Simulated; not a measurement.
# ZrO2 (P2_1/c): the host for defect calculations

Before any defect goes in: ZrO2 (P2_1/c) at rest, and how it screens a charge.

Method: plane-wave PAW DFT, PBEsol; relaxation of the host's cell and atoms; PAW set soft_1, in the first sound run; inputs show where later runs differ.

Report form: the programs' logs are mostly left out.

## (1) Starting point

Symmetry: P2_1/c, No. 14, monoclinic system. The conventional cell has a = 5.154 Å, b = 5.228 Å, c = 5.330 Å, α = 90.00°, β = 99.44°, γ = 90.00°. Nearest to Zr lie 7 O at 2.06 to 2.26 Å. O has 3 Zr at 2.06 to 2.16 Å nearest. O has 4 Zr at 2.16 to 2.26 Å nearest. Farther neighbours and most contacts between anions are not listed.

## (2) Host cell relaxation

Lattice and positions are set free, within the symmetry that the program keeps.

Input file cell/input.yaml:

```yaml
crystal:
  lattice:
    - [5.1539878, 0.0, 0.0]
    - [0.0, 5.2281087, 0.0]
    - [-0.873866, 0.0, 5.2575678]
  atoms:
    - { symbol: Zr, position: [0.72369083, 0.95785343, 0.79040241] }
    - { symbol: Zr, position: [0.72369083, 0.54214657, 0.29040241] }
    - { symbol: Zr, position: [0.27630917, 0.45785343, 0.70959759] }
    - { symbol: Zr, position: [0.27630917, 0.04214657, 0.20959759] }
    - { symbol: O, position: [0.0692086, 0.16628806, 0.84382813] }
    - { symbol: O, position: [0.0692086, 0.33371194, 0.34382813] }
    - { symbol: O, position: [0.55069697, 0.25742044, 0.02139567] }
    - { symbol: O, position: [0.44930303, 0.75742044, 0.47860433] }
    - { symbol: O, position: [0.55069697, 0.24257956, 0.52139567] }
    - { symbol: O, position: [0.44930303, 0.74257956, 0.97860433] }
    - { symbol: O, position: [0.9307914, 0.66628806, 0.65617187] }
    - { symbol: O, position: [0.9307914, 0.83371194, 0.15617187] }
basis:
  ecutwfc: 420
  xc_grid: 2
hamiltonian:
  xc: pbesol
  pseudopotentials: { kind: paw, paw: { folder: soft_1 }, xc_functional: pbe }
kpoints:
  mp_grid: { grid: [6, 6, 5] }
scf:
  occupations: { method: fixed }
  max_iter: 100
relax:
  f_tol: 0.005
  max_steps: 60
  cell: {}
output:
  forces: true
  stress: true
checkpoint:
  write: "../cell.run"
  compress: false
  write_wavefunctions: false
  write_every: 100000
```

Launch:

```
dft run input.yaml --threads 32 --pin off --max-ram 84787MiB --backend cuda --events-out ev --progress --plain --runs-dir out --max-vram 78GiB
```

Run time: 7.1 s. Hardware: 1 × NVIDIA GB200 with 32 threads of Arm Neoverse V2, shared host; peak memory 0.95 GiB; 24 s of CPU time.

Step by step:

| step | energy less that of the first step (eV) | largest force component (eV/Å) | pressure (GPa) | volume (Å³) |
| --- | --- | --- | --- | --- |
| 1 | 0.0000 | 0.0688 | -3.25 | 141.67 |
| 2 | -0.0263 | 0.0433 | 0.82 | 139.14 |
| 3 | -0.0268 | 0.0229 | 0.04 | 139.65 |
| 4 | -0.0269 | 0.0143 | -0.04 | 139.69 |
| 5 | -0.0272 | 0.0073 | -0.01 | 139.64 |
| 6 | -0.0274 | 0.0029 | 0.01 | 139.59 |
| 7 | -0.0223 | 0.0029 | -0.06 | 139.59 |
| 8 | -0.0225 | 0.0009 | 0.00 | 139.54 |
| 9* | -0.0224 | 0.0009 | 0.00 | 139.54 |

Relaxation steps marked * repeat the geometry before them on a plane-wave basis chosen anew for their cell, so energy and pressure can jump there. The log counts 2 steps on a newly chosen plane-wave basis, not all of them marked here; energy and pressure can jump at such steps.

Forces are held to the 4 operations that the run works with; a distortion that breaks them can't arise in this run.

| cell as run | before | after | change |
| --- | --- | --- | --- |
| a (Å) | 5.154 | 5.128 | -0.5 % |
| b (Å) | 5.228 | 5.211 | -0.3 % |
| c (Å) | 5.330 | 5.296 | -0.6 % |
| β (°) | 99.44 | 99.61 | +0.2 % |
| volume (Å³/atom) | 11.81 | 11.63 | -1.5 % |

The atoms that moved most (Å, as changes of fractional coordinates times the final cell):

```csv
atom,dx,dy,dz,length
O12,-0.006,0.014,0.013,0.020
O6,0.006,0.014,-0.013,0.020
O11,-0.006,-0.014,0.013,0.020
O5,0.006,-0.014,-0.013,0.020
Zr2,-0.004,0.006,0.001,0.007
Zr1,-0.004,-0.006,0.001,0.007
Zr4,0.004,0.006,-0.001,0.007
Zr3,0.004,-0.006,-0.001,0.007
```

Numbers from this step:

```
pressure : -0.003695 GPa
```

The relaxation ends with a largest force component of 9.1e-4 eV/Å and a pressure of 0.00 GPa.

## (3) Dielectric tensors of the host

The response to a uniform electric field gives the electronic dielectric tensor.

This step: plane-wave PAW DFPT, PBEsol; dielectric tensors, Born charges and zone-centre modes of the host; PAW set soft_1.

Input file eps/input.yaml:

```yaml
crystal:
  lattice:
    - [5.1279083163, 0.0, -0.0071125001]
    - [0.0, 5.2112279209, 0.0]
    - [-0.8766996267, 0.0, 5.2229316043]
  atoms:
    - { symbol: Zr, position: [0.7228482262, 0.956728372, 0.7905263313] }
    - { symbol: Zr, position: [0.7228482262, 0.543271628, 0.2905263313] }
    - { symbol: Zr, position: [0.2771517738, 0.456728372, 0.7094736687] }
    - { symbol: Zr, position: [0.2771517738, 0.043271628, 0.2094736687] }
    - { symbol: O, position: [0.0699781314, 0.1635245298, 0.8413470271] }
    - { symbol: O, position: [0.0699781314, 0.3364754702, 0.3413470271] }
    - { symbol: O, position: [0.5513387855, 0.2577180443, 0.0204873365] }
    - { symbol: O, position: [0.4486612145, 0.7577180443, 0.4795126635] }
    - { symbol: O, position: [0.5513387855, 0.2422819557, 0.5204873365] }
    - { symbol: O, position: [0.4486612145, 0.7422819557, 0.9795126635] }
    - { symbol: O, position: [0.9300218686, 0.6635245298, 0.6586529729] }
    - { symbol: O, position: [0.9300218686, 0.8364754702, 0.1586529729] }
basis:
  ecutwfc: 420
hamiltonian:
  xc: pbesol
  pseudopotentials: { kind: paw, paw: { folder: soft_1 }, xc_functional: pbe }
kpoints:
  mp_grid: { grid: [5, 5, 5] }
scf:
  occupations: { method: fixed }
  max_iter: 100
phonons:
  method: dfpt
  dielectric: true
  rigid_motions: translations
```

Run time: 17 s. Hardware: 1 × NVIDIA GB200 with 32 threads; peak memory 3.2 GiB.

Electronic dielectric tensor:

```
5.40 0.00 0.17
0.00 5.46 0.00
0.17 0.00 5.07
```

Static dielectric tensor:

```
23.33  0.00  1.23
 0.00 21.49  0.00
 1.23  0.00 17.10
```

The principal values of the electronic dielectric tensor are 5.00, 5.46 and 5.47. The principal values of the static dielectric tensor are 16.87, 21.49 and 23.57.

## (4) Defect free supercell relaxed in its symmetry

This cell, the one that will hold the defects, is built from the relaxed host. Its coarser k-points can move the atoms a little, so it is relaxed from the symmetric sites, as the reference for the test of stability.

This step: plane-wave PAW DFT, PBEsol; relaxation of the defect-free supercell in its symmetry; PAW set soft_1.

System of this step: ZrO2 (P2_1/c). The cell holds 96 atoms: 32 Zr and 64 O. Its edges and angles: a = 10.256 Å, b = 10.422 Å, c = 10.592 Å, α = 90.0°, β = 99.6°, γ = 90.0°.

Input file pristine.symmetric/input.yaml:

```yaml
crystal:
  lattice:
    - [10.2558166326, 0.0, -0.0142250002]
    - [0.0, 10.4224558418, 0.0]
    - [-1.7533992534, 0.0, 10.4458632085]
  atoms:
    - { symbol: Zr, position: [0.3614241131, 0.478364186, 0.3952631657] }
    - { symbol: Zr, position: [0.3614241131, 0.271635814, 0.1452631656] }
    - { symbol: Zr, position: [0.1385758869, 0.228364186, 0.3547368343] }
    - { symbol: Zr, position: [0.1385758869, 0.021635814, 0.1047368344] }
    - { symbol: O, position: [0.0349890657, 0.0817622649, 0.4206735136] }
    - { symbol: O, position: [0.0349890657, 0.1682377351, 0.1706735136] }
    - { symbol: O, position: [0.2756693928, 0.1288590222, 0.0102436683] }
    - { symbol: O, position: [0.2243306072, 0.3788590222, 0.2397563318] }
    - { symbol: O, position: [0.2756693928, 0.1211409778, 0.2602436682] }
    - { symbol: O, position: [0.2243306072, 0.3711409778, 0.4897563318] }
    - { symbol: O, position: [0.4650109343, 0.3317622649, 0.3293264864] }
    - { symbol: O, position: [0.4650109343, 0.4182377351, 0.0793264864] }
    - { symbol: Zr, position: [0.3614241131, 0.478364186, 0.8952631656] }
    - { symbol: Zr, position: [0.3614241131, 0.271635814, 0.6452631656] }
    - { symbol: Zr, position: [0.1385758869, 0.228364186, 0.8547368343] }
    - { symbol: Zr, position: [0.1385758869, 0.021635814, 0.6047368344] }
    - { symbol: O, position: [0.0349890657, 0.0817622649, 0.9206735136] }
    - { symbol: O, position: [0.0349890657, 0.1682377351, 0.6706735135] }
    - { symbol: O, position: [0.2756693928, 0.1288590222, 0.5102436682] }
    - { symbol: O, position: [0.2243306072, 0.3788590222, 0.7397563318] }
    - { symbol: O, position: [0.2756693928, 0.1211409778, 0.7602436682] }
    - { symbol: O, position: [0.2243306072, 0.3711409778, 0.9897563318] }
    - { symbol: O, position: [0.4650109343, 0.3317622649, 0.8293264865] }
    - { symbol: O, position: [0.4650109343, 0.4182377351, 0.5793264864] }
    - { symbol: Zr, position: [0.3614241131, 0.978364186, 0.3952631657] }
    - { symbol: Zr, position: [0.3614241131, 0.771635814, 0.1452631656] }
    - { symbol: Zr, position: [0.1385758869, 0.728364186, 0.3547368343] }
    - { symbol: Zr, position: [0.1385758869, 0.521635814, 0.1047368344] }
    - { symbol: O, position: [0.0349890657, 0.5817622649, 0.4206735136] }
    - { symbol: O, position: [0.0349890657, 0.6682377351, 0.1706735136] }
[... 60 atom lines left out ...]
    - { symbol: O, position: [0.7756693928, 0.6288590222, 0.5102436682] }
    - { symbol: O, position: [0.7243306072, 0.8788590222, 0.7397563318] }
    - { symbol: O, position: [0.7756693928, 0.6211409778, 0.7602436682] }
    - { symbol: O, position: [0.7243306072, 0.8711409778, 0.9897563318] }
    - { symbol: O, position: [0.9650109343, 0.8317622649, 0.8293264865] }
    - { symbol: O, position: [0.9650109343, 0.9182377351, 0.5793264864] }
basis:
  ecutwfc: 420
  xc_grid: 2
hamiltonian:
  xc: pbesol
  pseudopotentials: { kind: paw, paw: { folder: soft_1 }, xc_functional: pbe }
kpoints:
  mp_grid: { grid: [1, 1, 1] }
scf:
  occupations: { method: fermi_dirac, width: 0.01 }
  max_iter: 100
  lower_state_search: "off"
output:
  forces: true
relax:
  f_tol: 0.015
  max_steps: 60
  escape_saddle: false
checkpoint:
  write: "../pristine.symmetric.run"
  compress: false
  write_wavefunctions: false
  write_every: 100000
```

Wall time 1.7 s (1 × NVIDIA GB200 with 32 threads); peak memory 1.1 GiB.

No atom moved by 0.005 Å in the relaxation.

## (5) Defect free supercell relaxed from displaced atoms

This step: plane-wave PAW DFT, PBEsol; relaxation of the defect-free supercell from random displacements, a test of the host's stability; PAW set soft_1.

pristine.rattled/input.yaml, as its differences from pristine.symmetric/input.yaml of step 4:

```diff
@@ -59,6 +59,6 @@
   f_tol: 0.015
-  max_steps: 60
-  escape_saddle: false
+  max_steps: 120
+  random_displacement: { amplitude: 0.06, seed: 8021 }
 checkpoint:
-  write: "../pristine.symmetric.run"
+  write: "../pristine.rattled.run"
   compress: false
```

The job ended after 3.6 s (1 × NVIDIA GB200 with 32 threads; peak memory 1.1 GiB; 13 s of CPU time).

Relaxation path:

| step | energy less that of the first step (eV) | largest force component (eV/Å) |
| --- | --- | --- |
| 1 | 0.0000 | 1.7305 |
| 2 | -1.7418 | 1.1160 |
| 3 | -2.5779 | 0.0362 |
| 4 | -2.5779 | 0.0361 |
| 5 | -2.5800 | 0.0051 |

The relaxation ends 27 meV an atom lower than the displaced start, with a largest force component of 0.0051 eV/Å.

## (6) Host on a dense mesh

This step: plane-wave PAW DFT, PBEsol; single point of the defect-free host, a test of the k-point sampling; PAW set soft_1.

System of this step: ZrO2 (P2_1/c). Symmetry: P2_1/c, No. 14, monoclinic system. The conventional cell has a = 5.128 Å, b = 5.211 Å, c = 5.296 Å, α = 90.00°, β = 99.61°, γ = 90.00°. Nearest to Zr lie 7 O at 2.05 to 2.25 Å. O has 3 Zr at 2.05 to 2.15 Å nearest. Nearest to O lie 4 Zr at 2.15 to 2.25 Å. Farther neighbours and most contacts between anions are not listed.

dense/input.yaml, as its differences from eps/input.yaml of step 3:

```diff
@@ -20,2 +20,3 @@
   ecutwfc: 420
+  xc_grid: 2
 hamiltonian:
@@ -24,9 +25,11 @@
 kpoints:
-  mp_grid: { grid: [5, 5, 5] }
+  mp_grid: { grid: [6, 6, 6] }
 scf:
-  occupations: { method: fixed }
+  occupations: { method: fermi_dirac, width: 0.01 }
   max_iter: 100
-phonons:
-  method: dfpt
-  dielectric: true
-  rigid_motions: translations
+  lower_state_search: "off"
+checkpoint:
+  write: "../dense.run"
+  compress: false
+  write_wavefunctions: false
+  write_every: 100000
```

Elapsed: 1.4 s, on 1 × NVIDIA GB200 with 32 threads; peak memory 0.95 GiB; 3.7 s of CPU time.

## (7) Defect free supercell at the zone centre

The supercell is run at the zone centre, to see how far that sampling misses the dense mesh.

System of this step: ZrO2 (P2_1/c). The cell holds 96 atoms: 32 Zr and 64 O. Its edges and angles: a = 10.256 Å, b = 10.422 Å, c = 10.592 Å, α = 90.0°, β = 99.6°, γ = 90.0°.

pristine.sampling_gamma/input.yaml, as its differences from pristine.rattled/input.yaml of step 5:

```diff
@@ -55,10 +55,4 @@
   lower_state_search: "off"
-output:
-  forces: true
-relax:
-  f_tol: 0.015
-  max_steps: 120
-  random_displacement: { amplitude: 0.06, seed: 8021 }
 checkpoint:
-  write: "../pristine.rattled.run"
+  write: "../pristine.sampling_gamma.run"
   compress: false
```

Wall time 1.4 s (1 × NVIDIA GB200 with 32 threads); peak memory 1.1 GiB.

## (8) Results

```json
{"primitive cell vectors, lengths": "5.128, 5.211, 5.296 Å", "electronic dielectric constant": "principal values (5.00, 5.46, 5.47)", "static dielectric constant": "principal values (16.87, 21.49, 23.57)", "gap on the k-mesh of the response run (PBEsol)": "3.63 eV", "supercell relaxed in its symmetry less the displaced and relaxed one": "0.001 eV", "energy an atom at the zone centre alone less that on the dense mesh": "0.003 eV"}
```

Step 5: The energy fell by 2.580 eV from the randomly displaced start; against the sites as typed, O42 ends farthest off, by 0.01 Å, once the mean shift is taken out. The displaced cell ends within 0.01 eV of the symmetric one relaxed in its symmetry, so no lower structure shows in this supercell. The k-mesh can miss the band edges, so this gap is an upper bound at this level. All at zero temperature.

[Logs are printed without paths, hosts, clocks, repeated set-up lines and the standing remarks that a program may print on its own settings, such as how far it seeks lower states.]

[Hosts, paths, dates, database ids (printed as entryN), source tags and the programs' standing remarks are cut or masked in the printed files.]

[Runs of the host that timed out are not shown.]

[For some hosts the program warned that the k-mesh of the response run may be too coarse for force constants and the static dielectric constant; such warnings are not always shown.]
